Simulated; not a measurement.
# Phonons of ZrRh (Pm-3m) against volume, part 2 of 2

Does ZrRh (Pm-3m) expand much on heating, by its phonons?

DFT PBEsol, scalar-relativistic, plane waves, PAW; PAW set soft_1.

So far, highest frequency on the path or at a solved wavevector (cm⁻¹): step 2 (the dispersion) 223; step 4 (phonons at the other volume, volume ratio 0.97) 232.

## (5) Relaxing at another volume, volume ratio 1.03

The volume is scaled by 1.03 and held; symmetry leaves nothing to relax, so this is a single point. The modes can then be followed against volume.

The input, input.yaml:

```yaml
crystal:
  lattice:
    - [3.2861531636, 0.0, 0.0]
    - [0.0, 3.2861531636, 0.0]
    - [0.0, 0.0, 3.2861531636]
  atoms:
    - { symbol: Zr, position: [0.5, 0.5, 0.5] }
    - { symbol: Rh, position: [0.0, 0.0, 0.0] }
kpoints:
  mp_grid: { grid: [16, 16, 16] }
hamiltonian:
  xc: pbesol
  pseudopotentials: { kind: paw, paw: { folder: soft_1 }, xc_functional: pbe }
scf:
  occupations: { method: methfessel_paxton, width: 0.2 }
output:
  forces: true
  stress: true
  eigenvalues: true
```

On the command line:

```console
dft run input.yaml --threads 4 --pin off --max-ram 10240MiB --backend cpu --events-out ev --progress --plain --runs-dir out
```

Numbers of over 12 decimals in the logs are rounded to 6 here.

Output:

```text
[...]
Crystal: 2 atoms, lattice volume = 35.487 Å³
Basis set: ecut = 420 eV, 739 PW (Γ), exchange–correlation on 48×48×48 points (8 copies of the dense FFT grid, shifted against one another)
Bands: 19, of which v1, the nominal top of the filled ones, is band 15 counted from 1 (14 counted from 0)
Symmetry: 48 space group operations
[...]
k-points: 165 of 4096
[...]
--- Band table (eV; the first three rows and the last of 165) ---
  k-point 0: bands = [... 11 lower, 15.7483, 15.7483, 15.7483, 19.1475, 19.1475, 22.2444, 22.2444, 22.2444]
  k-point 1: bands = [... 11 lower, 15.7412, 15.7412, 15.7657, 19.0750, 19.1758, 21.9898, 21.9898, 22.2050]
  k-point 2: bands = [... 11 lower, 15.7223, 15.7223, 15.8163, 18.8660, 19.2503, 21.4138, 21.4138, 22.0921]
  k-point 164: bands = [... 11 lower, 15.8878, 15.8878, 15.8878, 17.1249, 17.1249, 22.8280, 22.8280, 23.5475]
[key lines of the parts left out:]
SCF converged after 9 iterations
Free energy (F): -10468.928516 eV
Fermi energy:    18.071544 eV
P = ⅓ Tr σ = -5.0047 GPa (-50.047 kbar)
```

Elapsed: 2.6 s, on 4 threads of Arm Neoverse V1, shared host; peak memory 0.39 GiB.

Numbers from this step:

```
pressure        : -5.005 GPa
volume per atom : 17.74 Å³
```

The run ends at a pressure of -5.00 GPa.

## (6) Phonons at the other volume, volume ratio 1.03

The phonons are repeated at this volume on the same k and q meshes.

input.yaml: that of step 5 with these lines changed.

```diff
@@ -16,4 +16,11 @@
 output:
-  forces: true
-  stress: true
   eigenvalues: true
+phonons:
+  method: dfpt
+  qmesh: [4, 4, 4]
+  temperatures: { t_max: 1000, t_step: 50 }
+  qpath:
+    path:
+      - [[0.0, 0.0, 0.0], [0.0, 0.5, 0.0], [0.5, 0.5, 0.0], [0.0, 0.0, 0.0], [0.5, 0.5, 0.5], [0.0, 0.5, 0.0]]
+      - [[0.5, 0.5, 0.5], [0.5, 0.5, 0.0]]
+    npoints: 10
```

Output:

```text
[...]
Crystal: 2 atoms, lattice volume = 35.487 Å³
Basis set: ecut = 420 eV, 739 PW (Γ), exchange–correlation on 48×48×48 points (8 copies of the dense FFT grid, shifted against one another)
Bands: 19, of which v1, the nominal top of the filled ones, is band 15 counted from 1 (14 counted from 0)
Symmetry: 48 space group operations
k-points: 165 of 4096
[...]
k-point 164: bands = [... 11 lower, 15.8878, 15.8878, 15.8878, 17.1249, 17.1249, 22.8280, 22.8280, 23.5475]
[...]
ASR residual: 1.462e-5 → 0.000e0 eV/Å²; symmetrization residual: 2.175e-5 eV/Å²
  ASR residual per site (eV/Å²): 1.42e-5 1.46e-5
  Γ frequencies (cm⁻¹): 0.00 0.00 0.00 149.85 149.85 149.85
--- Phonons (arbitrary-q DFPT): 10 irreducible q on the 4×4×4 mesh ---
[...]
interpolated dispersion: 62 rows × 6 modes
[...]
[key lines of the parts left out:]
SCF converged after 11 iterations
Free energy (F): -10468.928516 eV
Fermi energy:    18.071543 eV
```

The job ended after 11 min (4 threads; peak memory 3.6 GiB).

Numbers from this step:

```
sum-rule residual before enforcement                    : 1.46e-5 eV/Å²
lowest frequency on the path                            : -44.44 cm⁻¹
highest frequency on the path or at a solved wavevector : 214.6 cm⁻¹
highest optical mode at the zone centre (no LO-TO term) : 149.8 cm⁻¹
lowest optical zone-centre mode                         : 149.8 cm⁻¹
lowest mode on the q mesh (acoustic modes at Γ apart)   : -44.44 cm⁻¹
```

The highest optical mode at the zone centre (no LO-TO term) is 149.8 cm⁻¹, -13.6 cm⁻¹ against the base run.

## (7) Grüneisen parameters

The Grüneisen parameter of a mode is minus the logarithmic change of its frequency with volume, −d ln ω / d ln V; weighted by heat capacity it gives the expansion.

This step gave:

* bulk modulus: 180.9 GPa

The phonon branches at the labelled points (cm⁻¹):

```
    point  branch 1  branch 2  branch 3  branch 4  branch 5  branch 6
        Γ         0         0         0       164       164       164
  halfway        53        53        97       149       149       165
        X        86        86       103       103       115       223
  halfway        44        69        83       116       162       214
        M        53        53        70       124       198       198
  halfway        41        67        68       134       156       174
        Γ         0         0         0       164       164       164
  halfway       -50        36        36       160       162       162
        R        75        75        75       192       192       192
  halfway        28        66        74       141       160       204
        X        86        86       103       103       115       223
jump to R        75        75        75       192       192       192
  halfway        52        79        79       153       195       195
        M        53        53        70       124       198       198
```

The same for volume x 0.97:

```csv
point,branch 1,branch 2,branch 3,branch 4,branch 5,branch 6
Γ,0,0,0,177,177,177
X,96,96,111,111,122,232
M,57,57,85,133,213,213
Γ,0,0,0,177,177,177
R,89,89,89,202,202,202
X,96,96,111,111,122,232
R,89,89,89,202,202,202
M,57,57,85,133,213,213
```

The same for volume x 1.03:

```
point  branch 1  branch 2  branch 3  branch 4  branch 5  branch 6
    Γ         0         0         0       150       150       150
    X        76        76        95        95       108       215
    M        48        48        54       115       184       184
    Γ         0         0         0       150       150       150
    R        60        60        60       183       183       183
    X        76        76        95        95       108       215
    R        60        60        60       183       183       183
    M        48        48        54       115       184       184
```

The first set of phonon branches as a text plot (rows in cm⁻¹):

```
    226 |       ***                                    ***
    214 |      *   **                                **
    202 |     *      ****                          **         ***
    190 |             *  **                 *******       ****
    178 |    *      **     ***             *     **        *
    166 |** *                 *************       ***       *
    154 | ***      *         * *** *    *          * *       *
    142 |    *    *           *        *            * **
    130 |     *        *   *** *    ***              *  *     ***
    118 |      *** **** ***                           *  *
    106 |    ******                                    ***
     94 |   *    *            **                        *
     82 |      *******   **         ***     *   ***  ***** ***
     70 |  *  *   *** ***  ***  *          * ******** **  *   ***
     58 |   **     * ******   *          ** *     *  **    ** ***
     46 | *         *** ****** *   *                         *
     34 |  *                  * **     **  *       ***
     22 |**                    * *  ****
     10 |*                      *  *
     -3 |                        **
    -15 |
    -27 |
    -39 |                                **
    -51 |                               *
         Γ      X      M          Γ            R        X|R     M
```

## (8) Results

| Quantity | Value |
| --- | --- |
| bulk modulus | 181 GPa |

In words: No expansion is given, because modes are imaginary at one volume or more. The highest optical mode at Γ goes from 177 to 150 cm⁻¹ as the cell grows, a Grüneisen parameter of 2.80. Branches are matched by rank, so values near crossings are rough. With no gap, or one that is small against the smearing, the frequencies hang on the k mesh and the smearing, most of all near Kohn anomalies. The phonon runs are without spin polarisation, although the cell has an odd electron count. The PAW files were made for PBE and serve the other functionals too.

[Logs are printed without paths, hosts, clocks, repeated set-up lines and the standing remarks that a program may print on its own settings, such as how far it seeks lower states.]

[Hosts, paths, dates, database ids (printed as entryN), source tags and the programs' standing remarks are cut or masked in the printed files.]
